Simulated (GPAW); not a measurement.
Records of electronic-structure calculations.

**Te K-edge XANES of Te on a Se site in TiSe**

The cell holds 16 atoms: 1 Te, 7 Se and 8 Ti. Cell: a = 7.118 Å, b = 7.118 Å, c = 7.166 Å, α = 104.4°, β = 119.8°, γ = 60.0°. It derives from TiSe. Te on a Se site, neutral, in a 16-site supercell of TiSe, atoms relaxed.

```
method                        : X-ray absorption from dipole matrix elements to empty bands, plane-wave PAW PBE (and 2 further levels or steps)
program                       : GPAW 26.7.0
settings of one run           : absorber element Te, edge K, core hole XCH, cutoff 400 eV, 3×3×3 k-mesh, smearing width 0.1 eV, charge keyword -1 e, hole distance 7.118 Å, k mesh spectrum 3×3×3, empty bands 169, broadening Gaussian full width 9.89 eV, core width tabulated 9.89 eV
cost                          : 7 runs, 42 min in all on 4 MPI ranks of Intel Xeon Platinum 8259CL at 2.50GHz (Skylake/Cascade Lake), shared host (the runs of this entry)
notes                         : The script folds with a Gaussian, whereas the core hole’s own line is a Lorentzian, so the onset is too steep and the first peak too high.
absorber and edge             : Te K, atom 1 of the ground-state input (counted from 1)
surroundings                  : 1 Ti at 2.78 Å, 1 Ti at 2.79 Å and 4 Ti at 2.83 Å (distorted trigonal prismatic; the defect atom itself)
highest intensity below 21 eV : 9.6 eV above the zero, height 1.19
```

The Te K edge of atom 1, with 1 Ti at 2.78 Å, 1 Ti at 2.79 Å and 4 Ti at 2.83 Å (distorted trigonal prismatic; the defect atom itself), has its highest intensity of the first 21 eV at 9.6 eV above the zero, 1.2 times the mean level of the first 20 eV (Gaussian full width 9.89 eV). The Ti K spectra of the 2 sites differ in shape by up to 7 % r.m.s. after the best shift, and their zeros spread over 0.11 eV.

[Logs are printed without paths, hosts, clocks, repeated set-up lines and the standing remarks that a program may print on its own settings, such as how far it seeks lower states.]

[Hosts, paths, dates, database ids (printed as entryN), source tags and the programs' standing remarks are cut or masked in the printed files.]

[Lists of maxima count a maximum above −3 eV only where it reaches 4 % of the highest in the window and stands out from its surroundings by 2 % of it (1.5 % where it reaches 55 %); shoulders and weaker maxima are passed over, and of the rest the first, up to two pre-edge ones and the few strongest are named.]
